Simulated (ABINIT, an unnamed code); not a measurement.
# Tellurium (P3_121): zone-centre phonons, part 2 of 2

Which modes does Tellurium (P3_121) have at the zone centre?

ABINIT 10.8.3; DFT LDA, scalar-relativistic, plane waves, HGH norm-conserving pseudopotentials.

So far. Step 2 (Relaxation): The volume changes by +0.7 % from the cell with which this run began. The relaxed cell has a = 4.295, c = 5.911 Å (conventional setting).

The database entry behind the starting cell differs from later determinations by our own check (inner coordinate of an old entry), so it need not match the best structure at ambient conditions.

## (4) Zone-centre response

At q = 0 one unit cell holds all displacements. The response is solved for single atoms along the cell's directions, and symmetry skips those that follow from others. The crystal is treated as a metal, which screens a static field, so no field response is asked.

dfpt_gamma.abi

```

# common to the responses
getwfk_filepath "gso_WFK"
kptopt 2
nqpt 1
qpt 0.0 0.0 0.0
asr 0
chneut 0

# displacements
rfphon 1
rfatpol 1 3
rfdir 1 1 1
tolvrs 1.0d-10
prtwf 0

# basis, mesh and filling
ecut 20.0
ixc 7
ngkpt 10 10 6
nshiftk 1
shiftk 0.0 0.0 0.0
istwfk *1
occopt 7
tsmear 0.01
nband 15
nstep 100
diemac 1000000.0
prtebands 0
prtgsr 0
useylm 1

# cell and atoms
acell 3*1.0 Angstrom
rprim 
    4.295422906 0.0 0.0
    -2.147711453 3.719945356 0.0
    0.0 0.0 5.910723527
ntypat 1
znucl 52
natom 3
typat 1 1 1
xred 
    0.2886213800 0.0 1/3
    0.0 0.2886213800 2/3
    0.7113786200 0.7113786200 0.0
pp_dirpath "./pseudo"
pseudos "Te.hgh"
```

Started as:

```bash
> OMP_NUM_THREADS=1 mpirun -n 4 abinit dfpt_gamma.abi > dfpt_gamma.log
```

Numbers of over 12 decimals in the logs are rounded to 6 here.

dfpt_gamma.abo, the main output file:

```text
[banners, grids, parts of the stress and lines that vanish by symmetry left out]
- input  file    -> dfpt_gamma.abi
- output file    -> dfpt_gamma.abo
- root for input  files -> dfpt_gammai
- root for output files -> dfpt_gammao

 Symmetries : space group P3_1 2 1 (#152); Bravais hP (primitive hexag.)
================================================================================
 Values of the parameters that define the memory need of the present run (RF).
     intxc =       0      iscf =       7    lmnmax =      14     lnmax =       6
     mgfft =      48  mpssoang =       3    mqgrid =    3001     natom =       3
  nloc_mem =       1    nspden =       1   nspinor =       1    nsppol =       1
      nsym =       6    n1xccc =       0    ntypat =       1    occopt =       7
   xclevel =       1
-    mband =          15        mffmem =           1         mkmem =          76
-   mkqmem =          76        mk1mem =          76           mpw =        2738
      nfft =       62208          nkpt =         304
- my_mband =          15
================================================================================
================================================================================

--------------------------------------------------------------------------------
------------- Echo of variables that govern the present computation ------------
--------------------------------------------------------------------------------
-
- outvars: echo of selected default values
-   iomode0 =  0 , fftalg0 =312 , wfoptalg0 =  0
-
- outvars: echo of global parameters not present in the input file
-  max_nthreads =    1
-
 -outvars: echo values of preprocessed input variables
 [... echo left out ...]
================================================================================

 chkinp: Checking input parameters for consistency.

[...]
== DATASET  1 ==================================================================
-   mpi_nproc: 4, omp_nthreads: 1 (-1 if OMP is not activated)

--- !DatasetInfo
iteration_state: {dtset: 1, }
dimensions: {natom: 3, nkpt: 304, mband: 15, nsppol: 1, nspinor: 1, nspden: 1, mpw: 2738, }
cutoff_energies: {ecut:  20.0, pawecutdg:  -1.0, }
electrons: {nelect:   1.80000000E+01, charge:   0.00000000E+00, occopt:   7.00000000E+00, tsmear:   1.00000000E-02, }
meta: {optdriver: 1, rfphon: 1, }
...

 mkfilename: getwfk from: gso_WFK

 Exchange-correlation functional for the present dataset will be:
  LDA: Perdew-Wang 92 LSD fit to Ceperley-Alder data - ixc=7
 Citation for XC functional:
  J.P.Perdew and Y.Wang, PRB 45, 13244 (1992)

 Real(R)+Recip(G) space primitive vectors, cartesian coordinates (Bohr,Bohr^-1):
 R(1)=  8.1171729  0.0000000  0.0000000  G(1)=  0.1231956  0.0711270  0.0000000
 R(2)= -4.0585864  7.0296779  0.0000000  G(2)=  0.0000000  0.1422540  0.0000000
 R(3)=  0.0000000  0.0000000 11.1696487  G(3)=  0.0000000  0.0000000  0.0895283
 Unit cell volume ucvol=  6.3735256E+02 bohr^3
 Angles (23,13,12)=  9.00000000E+01  9.00000000E+01  1.20000000E+02 degrees
 setup1 : take into account q-point for computing boxcut.

 getcut: wavevector=  0.0000  0.0000  0.0000  ngfft=  36  36  48
         ecut(hartree)=     20.000   => boxcut(ratio)=   2.13463

--- Pseudopotential description ------------------------------------------------
- pspini: atom type   1  psp file is ./pseudo/Te.hgh

   2.19081215E+03                                ecore*ucvol(ha*bohr**3)
--------------------------------------------------------------------------------

 ==>  initialize data related to q vector <==

 The list of irreducible perturbations for this q vector is:
    1)    idir= 1    ipert=   1
    2)    idir= 2    ipert=   1
    3)    idir= 3    ipert=   1

[...]
The perturbation idir=   1  ipert=   2 is
 symmetric of a previously calculated perturbation.
 So, its SCF calculation is not needed.

 The perturbation idir=   2  ipert=   2 is
 symmetric of a previously calculated perturbation.
 So, its SCF calculation is not needed.

 The perturbation idir=   3  ipert=   2 is
 symmetric of a previously calculated perturbation.
 So, its SCF calculation is not needed.

 The perturbation idir=   1  ipert=   3 is
 symmetric of a previously calculated perturbation.
 So, its SCF calculation is not needed.

 The perturbation idir=   2  ipert=   3 is
 symmetric of a previously calculated perturbation.
 So, its SCF calculation is not needed.

 The perturbation idir=   3  ipert=   3 is
 symmetric of a previously calculated perturbation.
 So, its SCF calculation is not needed.

--------------------------------------------------------------------------------
 Perturbation wavevector (in red.coord.)   0.000000  0.000000  0.000000
 Perturbation : displacement of atom   1   along direction   1
 Found     2 symmetries that leave the perturbation invariant.

[...]
dfpt_looppert : total number of electrons, from k and k+q
  fully or partially occupied states are    1.800000E+01 and    1.800000E+01.
 Initialisation of the first-order wave-functions :
  ireadwf=   0

--- !BeginCycle
iteration_state: {dtset: 1, }
solver: {iscf: 7, nstep: 100, nline: 4, wfoptalg: 0, }
tolerances: {tolvrs: 1.00E-10, }
...

     iter   2DEtotal(Ha)        deltaE(Ha) residm    vres2
-ETOT  1   39.817096557041     -1.887E+02 1.248E+00 8.708E+04
 ETOT  2   1.721402     -3.810E+01 8.097E-02 6.250E+02
 ETOT  3   1.541720     -1.797E-01 5.324E-03 1.386E+02
 ETOT  4   1.505024     -3.670E-02 2.590E-04 2.553E+01
 ETOT  5   1.497524     -7.500E-03 4.859E-05 8.169E-02
[...]
At SCF step   11       vres2   =  1.51E-11 < tolvrs=  1.00E-10 =>converged.
[...]
Mean square residual over all n,k,spin=   41.786E-16; max=  47.984E-13

 Thirteen components of 2nd-order total energy (hartree) are
 1,2,3: 0th-order hamiltonian combined with 1st-order wavefunctions
     kin0=   1.92462549E+02 eigvalue=   1.25077824E+01  local=  -4.71776258E+01
 4,5,6: 1st-order hamiltonian combined with 1st and 0th-order wfs
 loc psp =  -2.63637493E+02  Hartree=   4.18379253E+01     xc=  -2.11528920E+01
 note that "loc psp" includes a xc core correction that could be resolved
 7,8,9: eventually, occupation + non-local contributions
    edocc=   1.46453698E+01     enl0=   3.39053955E+01   enl1=  -1.90419516E+02
 1-9 gives the relaxation energy (to be shifted if some occ is /=2.0)
   erelax=  -2.27028505E+02
 10,11,12 Non-relaxation  contributions : frozen-wavefunctions and Ewald
 fr.local=   1.10317822E+02 fr.nonlo=   9.36178018E+01  Ewald=   2.45903845E+01
 13,14 Frozen wf xc core corrections (1) and (2)
 frxc 1  =   0.00000000E+00  frxc 2 =   0.00000000E+00
 Resulting in :
 2DEtotal=    0.1497503578E+01 Ha. Also 2DEtotal=    0.407491482773E+02 eV
    (2DErelax=   -2.2702850459E+02 Ha. 2DEnonrelax=    2.2852600817E+02 Ha)
    (  non-var. 2DEtotal :    1.4975035679E+00 Ha)

[...]
Perturbation wavevector (in red.coord.)   0.000000  0.000000  0.000000
 Perturbation : displacement of atom   1   along direction   2
 The set of symmetries contains only one element for this perturbation.

[...]
dfpt_looppert : total number of electrons, from k and k+q
  fully or partially occupied states are    1.800000E+01 and    1.800000E+01.
 Initialisation of the first-order wave-functions :
  ireadwf=   0

--- !BeginCycle
iteration_state: {dtset: 1, }
solver: {iscf: 7, nstep: 100, nline: 4, wfoptalg: 0, }
tolerances: {tolvrs: 1.00E-10, }
...

     iter   2DEtotal(Ha)        deltaE(Ha) residm    vres2
-ETOT  1   34.706095318209     -1.974E+02 1.283E+00 7.787E+04
[...]
At SCF step   12       vres2   =  4.18E-12 < tolvrs=  1.00E-10 =>converged.
[...]
Mean square residual over all n,k,spin=   60.734E-17; max=  86.576E-14

 Thirteen components of 2nd-order total energy (hartree) are
 1,2,3: 0th-order hamiltonian combined with 1st-order wavefunctions
     kin0=   1.98654255E+02 eigvalue=   1.21803320E+01  local=  -4.95547591E+01
 4,5,6: 1st-order hamiltonian combined with 1st and 0th-order wfs
 loc psp =  -2.64553779E+02  Hartree=   4.15310783E+01     xc=  -2.17012825E+01
 note that "loc psp" includes a xc core correction that could be resolved
 7,8,9: eventually, occupation + non-local contributions
    edocc=   1.39207237E+01     enl0=   3.55990277E+01   enl1=  -1.96704970E+02
 1-9 gives the relaxation energy (to be shifted if some occ is /=2.0)
   erelax=  -2.30629375E+02
 10,11,12 Non-relaxation  contributions : frozen-wavefunctions and Ewald
 fr.local=   1.18302390E+02 fr.nonlo=   9.71081966E+01  Ewald=   1.67282127E+01
 13,14 Frozen wf xc core corrections (1) and (2)
 frxc 1  =   0.00000000E+00  frxc 2 =   0.00000000E+00
 Resulting in :
 2DEtotal=    0.1509424980E+01 Ha. Also 2DEtotal=    0.410735461475E+02 eV
    (2DErelax=   -2.3062937469E+02 Ha. 2DEnonrelax=    2.3213879967E+02 Ha)
    (  non-var. 2DEtotal :    1.5094249723E+00 Ha)

[...]
Perturbation wavevector (in red.coord.)   0.000000  0.000000  0.000000
 Perturbation : displacement of atom   1   along direction   3
 The set of symmetries contains only one element for this perturbation.

--------------------------------------------------------------------------------

--------------------------------------------------------------------------------

 dfpt_looppert : total number of electrons, from k and k+q
  fully or partially occupied states are    1.800000E+01 and    1.800000E+01.
 Initialisation of the first-order wave-functions :
  ireadwf=   0

--- !BeginCycle
iteration_state: {dtset: 1, }
solver: {iscf: 7, nstep: 100, nline: 4, wfoptalg: 0, }
tolerances: {tolvrs: 1.00E-10, }
...

     iter   2DEtotal(Ha)        deltaE(Ha) residm    vres2
-ETOT  1   719.81296430115      2.372E+02 9.388E+00 3.222E+06
[...]
ETOT 11   5.862350      4.547E-13 7.101E-10 1.083E-09
 ETOT 12   5.862350      4.718E-12 6.183E-11 2.946E-11

 At SCF step   12       vres2   =  2.95E-11 < tolvrs=  1.00E-10 =>converged.
[...]
Mean square residual over all n,k,spin=   19.187E-15; max=  61.832E-12

 Thirteen components of 2nd-order total energy (hartree) are
 1,2,3: 0th-order hamiltonian combined with 1st-order wavefunctions
     kin0=   3.73119404E+02 eigvalue=   2.38749658E+01  local=  -9.56394987E+01
 4,5,6: 1st-order hamiltonian combined with 1st and 0th-order wfs
 loc psp =  -5.94920791E+02  Hartree=   1.22106566E+02     xc=  -4.09481346E+01
 note that "loc psp" includes a xc core correction that could be resolved
 7,8,9: eventually, occupation + non-local contributions
    edocc=   2.87799713E+01     enl0=   6.54207283E+01   enl1=  -3.58507214E+02
 1-9 gives the relaxation energy (to be shifted if some occ is /=2.0)
   erelax=  -4.76714002E+02
 10,11,12 Non-relaxation  contributions : frozen-wavefunctions and Ewald
 fr.local=   2.02129066E+02 fr.nonlo=   1.76612990E+02  Ewald=   1.03834297E+02
 13,14 Frozen wf xc core corrections (1) and (2)
 frxc 1  =   0.00000000E+00  frxc 2 =   0.00000000E+00
 Resulting in :
 2DEtotal=    0.5862349779E+01 Ha. Also 2DEtotal=    0.159522664157E+03 eV
    (2DErelax=   -4.7671400238E+02 Ha. 2DEnonrelax=    4.8257635216E+02 Ha)
    (  non-var. 2DEtotal :    5.8623495468E+00 Ha)

[...]
---- first-order wavefunction calculations are completed ----

 ==> Compute Derivative Database <==

 [... matrices left out ...]
  Phonon wavevector (reduced coordinates) :  0.00000  0.00000  0.00000
 Phonon energies in Hartree :
  -3.372335E-06 -1.540063E-06 -1.540060E-06  3.539716E-04  3.539716E-04
   4.061758E-04  4.099483E-04  5.530873E-04  5.530873E-04
 Phonon frequencies in cm-1    :
- -7.401419E-01 -3.380047E-01 -3.380041E-01  7.768778E+01  7.768778E+01
-  8.914528E+01  8.997325E+01  1.213886E+02  1.213886E+02

== END DATASET(S) ==============================================================
================================================================================

 -outvars: echo values of variables after computation
            acell      1.8897261259E+00  1.8897261259E+00  1.8897261259E+00 Bohr
           etotal      5.8623497794E+00
            fcart      0.0000000000E+00  0.0000000000E+00  0.0000000000E+00
           strten      0.0000000000E+00  0.0000000000E+00  0.0000000000E+00
================================================================================
```

Hardware: 4 MPI ranks of Arm Neoverse V1, shared host.

Numbers from this step:

```
largest acoustic frequency at the zone centre before the sum rule : -0.74 cm⁻¹
highest optical zone-centre mode (no LO-TO term)                  : 121.4 cm⁻¹
lowest optical zone-centre mode                                   : 77.69 cm⁻¹
```

The acoustic modes at Γ come out as far as 0.7 cm⁻¹ from zero, where they should vanish, a small numerical error.

## (5) Modes with the sum rule

anaddb reads the merged derivatives and imposes the acoustic sum rule.

anaddb.abi

```
ddb_filepath "gamma_DDB"
output_file "anaddb.abo"
outdata_prefix "anaddb"
asr 1
chneut 1
enunit 2
eivec 1
nph1l 1
qph1l 0.0 0.0 0.0 1.0
```

mrgddb.in

```
gamma_DDB
merged
2
dfpt_gammao_DDB
gso_DDB
```

Started as:

```bash
> mrgddb < mrgddb.in > mrgddb.log
> OMP_NUM_THREADS=1 anaddb anaddb.abi > anaddb.log
```

anaddb.abo, the main output file:

```text
-outvars_anaddb: echo values of input variables ----------------------

 Miscellaneous information :
      enunit         2
       eivec         1
         asr         1
 First list of wavevector (reduced coord.) :
       nph1l         1
       qph1l
                     0.00000000E+00  0.00000000E+00  0.00000000E+00    1.000E+00

================================================================================

 read the DDB information and perform some checks

  ==== Info on the Cryst% object ====
 Real(R)+Recip(G) space primitive vectors, cartesian coordinates (Bohr,Bohr^-1):
 R(1)=  8.1171729  0.0000000  0.0000000  G(1)=  0.1231956  0.0711270  0.0000000
 R(2)= -4.0585864  7.0296779  0.0000000  G(2)=  0.0000000  0.1422540  0.0000000
 R(3)=  0.0000000  0.0000000 11.1696487  G(3)=  0.0000000  0.0000000  0.0895283
 Unit cell volume ucvol=  6.3735256E+02 bohr^3
 Angles (23,13,12)=  9.00000000E+01  9.00000000E+01  1.20000000E+02 degrees
 Time-reversal symmetry is present
 Reduced atomic positions [iatom, xred, symbol]:
    1)    0.2886214  0.0000000  0.3333333  Te
    2)   -0.0000000  0.2886214  0.6666667  Te
    3)    0.7113786  0.7113786  0.0000000  Te

 DDB file with 3 blocks has been read.

================================================================================

 Treat the first list of vectors

  Phonon wavevector (reduced coordinates) :  0.00000  0.00000  0.00000
 Phonon energies in Hartree :
  -2.613662E-08 -1.287064E-08 -1.254690E-08  3.539770E-04  3.539770E-04
   4.061910E-04  4.099390E-04  5.530963E-04  5.530963E-04
 Phonon energies in meV     :
- -7.112138E-04 -3.502279E-04 -3.414184E-04  9.632204E+00  9.632204E+00
-  1.105302E+01  1.115501E+01  1.505052E+01  1.505052E+01
 Phonon frequencies in cm-1    :
- -5.736326E-03 -2.824779E-03 -2.753725E-03  7.768897E+01  7.768897E+01
-  8.914862E+01  8.997121E+01  1.213906E+02  1.213906E+02
 Phonon frequencies in Thz     :
- -1.719707E-04 -8.468473E-05 -8.255461E-05  2.329057E+00  2.329057E+00
-  2.672608E+00  2.697269E+00  3.639199E+00  3.639199E+00
 Phonon energies in Kelvin  :
- -8.253293E-03 -4.064226E-03 -3.961996E-03  1.117771E+02  1.117771E+02
-  1.282650E+02  1.294485E+02  1.746540E+02  1.746540E+02

 Eigendisplacements
 (will be given, for each mode : in cartesian coordinates
   for each atom the real part of the displacement vector,
   then the imaginary part of the displacement vector - absolute values smaller than 1.0d-7 are set to zero)
  Mode number    1   Energy   -2.613662E-08
 Attention : low frequency mode.
   (Could be unstable or acoustic mode)
-  1  0.00000000E+00  0.00000000E+00 -1.19710979E-03
-     0.00000000E+00  0.00000000E+00  0.00000000E+00
-  2  0.00000000E+00  0.00000000E+00 -1.19710979E-03
-     0.00000000E+00  0.00000000E+00  0.00000000E+00
-  3  0.00000000E+00  0.00000000E+00 -1.19710979E-03
-     0.00000000E+00  0.00000000E+00  0.00000000E+00
  Mode number    2   Energy   -1.287064E-08
 Attention : low frequency mode.
   (Could be unstable or acoustic mode)
-  1  0.00000000E+00  1.19712772E-03  0.00000000E+00
-     0.00000000E+00  0.00000000E+00  0.00000000E+00
-  2  0.00000000E+00  1.19710083E-03  0.00000000E+00
-     0.00000000E+00  0.00000000E+00  0.00000000E+00
-  3  0.00000000E+00  1.19710083E-03  0.00000000E+00
-     0.00000000E+00  0.00000000E+00  0.00000000E+00
  Mode number    3   Energy   -1.254690E-08
 Attention : low frequency mode.
   (Could be unstable or acoustic mode)
-  1  1.19709187E-03  0.00000000E+00  0.00000000E+00
-     0.00000000E+00  0.00000000E+00  0.00000000E+00
-  2  1.19711876E-03  0.00000000E+00  0.00000000E+00
-     0.00000000E+00  0.00000000E+00  0.00000000E+00
-  3  1.19711876E-03  0.00000000E+00  0.00000000E+00
-     0.00000000E+00  0.00000000E+00  0.00000000E+00
  Mode number    4   Energy    3.539770E-04
-  1  1.18601602E-03 -6.03653202E-05  1.08617357E-05
-     0.00000000E+00  0.00000000E+00  0.00000000E+00
-  2 -6.45264631E-04 -9.96923568E-04 -1.90239480E-04
-     0.00000000E+00  0.00000000E+00  0.00000000E+00
-  3 -5.40707540E-04  1.05729112E-03  1.79377744E-04
-     0.00000000E+00  0.00000000E+00  0.00000000E+00
  Mode number    5   Energy    3.539770E-04
-  1  6.03668082E-05  1.18598679E-03 -2.13398603E-04
-     0.00000000E+00  0.00000000E+00  0.00000000E+00
-  2  9.96925057E-04 -6.45293864E-04  9.72927626E-05
-     0.00000000E+00  0.00000000E+00  0.00000000E+00
-  3 -1.05728963E-03 -5.40736773E-04  1.16105841E-04
-     0.00000000E+00  0.00000000E+00  0.00000000E+00
  Mode number    6   Energy    4.061910E-04
;  1  1.19710980E-03  0.00000000E+00  0.00000000E+00
;     0.00000000E+00  0.00000000E+00  0.00000000E+00
;  2 -5.98554898E-04  1.03672749E-03  0.00000000E+00
;     0.00000000E+00  0.00000000E+00  0.00000000E+00
;  3 -5.98554898E-04 -1.03672749E-03  0.00000000E+00
;     0.00000000E+00  0.00000000E+00  0.00000000E+00
  Mode number    7   Energy    4.099390E-04
;  1  0.00000000E+00  1.19710979E-03  0.00000000E+00
;     0.00000000E+00  0.00000000E+00  0.00000000E+00
;  2 -1.03672749E-03 -5.98554897E-04  0.00000000E+00
;     0.00000000E+00  0.00000000E+00  0.00000000E+00
;  3  1.03672749E-03 -5.98554897E-04  0.00000000E+00
;     0.00000000E+00  0.00000000E+00  0.00000000E+00
  Mode number    8   Energy    5.530963E-04
-  1  1.34295244E-04  6.92674508E-05  7.70070224E-04
-     0.00000000E+00  0.00000000E+00  0.00000000E+00
-  2 -7.11360660E-06 -1.50934612E-04  9.07485284E-04
-     0.00000000E+00  0.00000000E+00  0.00000000E+00
-  3 -1.27109762E-04  8.16300761E-05 -1.67755551E-03
-     0.00000000E+00  0.00000000E+00  0.00000000E+00
  Mode number    9   Energy    5.530963E-04
-  1  6.92921744E-05 -1.34247327E-04 -1.49247400E-03
-     0.00000000E+00  0.00000000E+00  0.00000000E+00
-  2 -1.50909889E-04  7.16152350E-06  1.41313738E-03
-     0.00000000E+00  0.00000000E+00  0.00000000E+00
-  3  8.16547997E-05  1.27157679E-04  7.93366222E-05
-     0.00000000E+00  0.00000000E+00  0.00000000E+00

 Analysis of degeneracies and characters (maximum tolerance=1.00E-06 a.u.)
 For each vibration mode, or group of modes if degenerate,
 the characters are given for each symmetry operation (see the list in the log file).
 Symmetry characters of vibration mode #   1
       degenerate with vibration modes #   2 to    3
  3.0 -1.0  0.0 -1.0  0.0 -1.0
 Symmetry characters of vibration mode #   4
        degenerate with vibration mode #   5
  2.0  0.0 -1.0  0.0 -1.0 -0.0
 Symmetry characters of vibration mode #   6
  1.0  1.0  1.0  1.0  1.0  1.0
 Symmetry characters of vibration mode #   7
  1.0 -1.0  1.0 -1.0  1.0 -1.0
 Symmetry characters of vibration mode #   8
        degenerate with vibration mode #   9
  2.0 -0.0 -1.0  0.0 -1.0 -0.0
-
```

No LO-TO term; unit eigenvectors of the mass-weighted matrix, from anaddb's displacements. Modes at Γ:

```
mode  frequency (cm⁻¹)
   1               0.0
   2               0.0
   3               0.0
   4              77.7
   5              77.7
   6              89.1
   7              90.0
   8             121.4
   9             121.4
```

Displacements in mode 5 (77.7 cm⁻¹), the largest set to 1:
```
Te1  0.05  1.00 -0.18
Te2  0.84 -0.54  0.08
Te3 -0.89 -0.46  0.10
```

Displacements in mode 9 (121.4 cm⁻¹), the largest set to 1:
```
Te1  0.05 -0.09 -1.00
Te2 -0.10  0.00  0.95
Te3  0.05  0.09  0.05
```

The rule moves no optical mode by more than 0.1 cm⁻¹.

## (6) What came out

```json
{"space group after relaxation": "P3_121", "volume per atom": "31.5 Å³", "gap on the k-mesh": "0.252 eV", "highest optical zone-centre mode (no LO-TO term)": "121.4 cm⁻¹", "lowest optical zone-centre mode": "77.7 cm⁻¹", "imaginary optical modes at the zone centre (no q mesh in this session)": "none"}
```

What this shows: At the LDA level the optical modes of Tellurium (P3_121) at the zone centre run from 78 to 121 cm⁻¹. A gap of 0.25 eV stands on the final mesh although smearing was kept, so ε∞, Born charges and the LO-TO term are missing. These are harmonic frequencies at zero temperature: anharmonic shifts and linewidths and thermal expansion are left out. Spin-orbit coupling is left out, which can matter for the heavy elements here. In a metal the frequencies hang on the k mesh and the smearing, most of all near Kohn anomalies.

[Host names and launcher messages were left out of these logs when they were recorded.]

[Logs are printed without paths, hosts, clocks, repeated set-up lines and the standing remarks that a program may print on its own settings, such as how far it seeks lower states.]

[Hosts, paths, dates, database ids (printed as entryN), source tags and the programs' standing remarks are cut or masked in the printed files.]
